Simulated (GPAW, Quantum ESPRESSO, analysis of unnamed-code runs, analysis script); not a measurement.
Computed results, one entry a study.

### V_Cl in LiCl (Fm-3m): levels and formation energies (Quantum ESPRESSO)

The cell holds 53 atoms: 27 Li and 26 Cl. Its edges and angles: a = 10.740 Å, b = 10.740 Å, c = 10.740 Å, α = 60.0°, β = 60.0°, γ = 60.0°. It derives from LiCl (space group Fm-3m). Nearest the centre at fractional (0.500, 0.500, 0.500): Li34 at 2.51 Å, Li44 at 2.51 Å, Li32 at 2.51 Å, Li46 at 2.52 Å, Li28 at 2.52 Å, Li50 at 2.52 Å, Cl16 at 3.57 Å, Cl12 at 3.57 Å.

- method: Quantum ESPRESSO plane-wave DFT, PBEsol, GBRV 1.5 PBEsol potentials; relaxation of all atoms of a defect supercell (and 2 further levels or steps)
- program: Quantum ESPRESSO 7.5 and analysis script
- settings of one run: k points one point (1/4, 1/4, 1/4), cutoff 544.228 eV, 136 bands, potential files Li: li_pbesol_v1.4.uspp.F.UPF, Cl: cl_pbesol_v1.4.uspp.F.UPF, valence Li: 3.0, Cl: 7.0 e, potential kinds Li: us, Cl: us, pp set GBRV 1.5 PBEsol, ecut scale 0.9, cell from relaxed with Quantum ESPRESSO at this level in an earlier run
- cost: 3 runs, 69 min in all on 4 MPI ranks of Arm Neoverse V2, shared host (the runs of this entry)
- notes: The program’s warnings: negative rho and the system is metallic, specify occupations. Limits: one k-point off the zone centre stands for the whole zone; PBEsol makes the gap too small and tends to spread out bound carriers.
- gap of the host: 6.35 eV
- level (plus 1/0): 4.31 eV above the valence top
- level (0/minus 1): 4.79 eV above the valence top
- formation energy at charge plus 1, Fermi level at the valence top, the exchanged atoms from their elements: 0.11 eV
- formation energy at charge 0, Fermi level at the valence top, the exchanged atoms from their elements: 4.43 eV
- formation energy at charge minus 1, Fermi level at the valence top, the exchanged atoms from their elements: 9.22 eV

With Quantum ESPRESSO, V_Cl has (+1/0) at 4.31 and (0/−1) at 4.79 eV above the valence top, in a gap of 6.35 eV (charges −1 to +1 were run). The largest correction, 0.416 eV at charge −1, is 0.185 eV from the point charge and 0.231 eV from the shift.

[Hosts, paths, dates, database ids (printed as entryN), source tags and the programs' standing remarks are cut or masked in the printed files.]
